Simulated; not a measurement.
## GaAs (F-43m): free strain along [001] against strain, fitted and tested on a withheld row

System: GaAs (F-43m), 1 Ga and 1 As in the cell. From the study “GaAs (F-43m): modes against biaxial strain in the (001) plane”.

Method: DFT LDA, scalar-relativistic, plane waves, PAW; PAW set soft_1. Settings shared by all rows: cutoff 420 eV. 3 further members of the series met a limit of time or did not converge and are missing. At strain (%) 3 the gap on the mesh is under 0.05 eV, where mesh and smearing no longer suit, so this member is left out.

Stress is positive in compression; energies are extrapolated to zero smearing, and E0 is that at rest; the axis is the normal of the plane; members with a gap under 0.05 eV are left out; the edges not held and the atoms are relaxed in each cell.

Results; the value marked ? is withheld:

```tsv
strain (%)	free strain along [001] (%)
-1	0.901
0	0.000
1	-0.912
2	?
4	-3.748
```

Choose a law, fit it, and give the withheld free strain along [001] (strain = 2 %).

**Law.** A free edge answers a strain in proportion at first, so a parabola holds the ratio and its change. In symbols, y = c0 + c1 x + c2 x², both in %, with free strain along [001] in %.

**Fit.** Least squares on 4 rows gives c0 = 0.0014088, c1 = -0.90669 and c2 = -0.0076602.

```tsv
strain (%)	computed	fit	computed − fit
-1	0.901	0.9004	0.0006
0	0.000	0.0014	-0.0014
1	-0.912	-0.9129	0.0009
4	-3.748	-3.7479	-0.0001
```

At zero strain the ratio is −c1 = 0.907, which for a (001) plane of a cubic crystal is 2 C12/C11.

**Prediction.** At strain = 2 % the law predicts -1.8426 %. The computed value is -1.841 %, 0.0016 above the prediction (0.1 % of it). The row lies between fitted rows, so this is an interpolation.

Wall times in the study that this comes from, which may hold more runs than are used here (LDA, GaAs, 2 atoms, cutoff 420 eV), all on 4 threads of Arm Neoverse V2, shared host:

| run | k-mesh | runs | wall time |
| --- | --- | --- | --- |
| cell relaxation | 12×12×12 | 1 | 5.6 s |
| cell relaxation | 20×20×20 | 5 | 15 to 50 s each |
| DFPT phonons | 20×20×20 | 5 | 1.9 to 16 min each |

[Logs are printed without paths, hosts, clocks, repeated set-up lines and the standing remarks that a program may print on its own settings, such as how far it seeks lower states.]

[Hosts, paths, dates, database ids (printed as entryN), source tags and the programs' standing remarks are cut or masked in the printed files.]
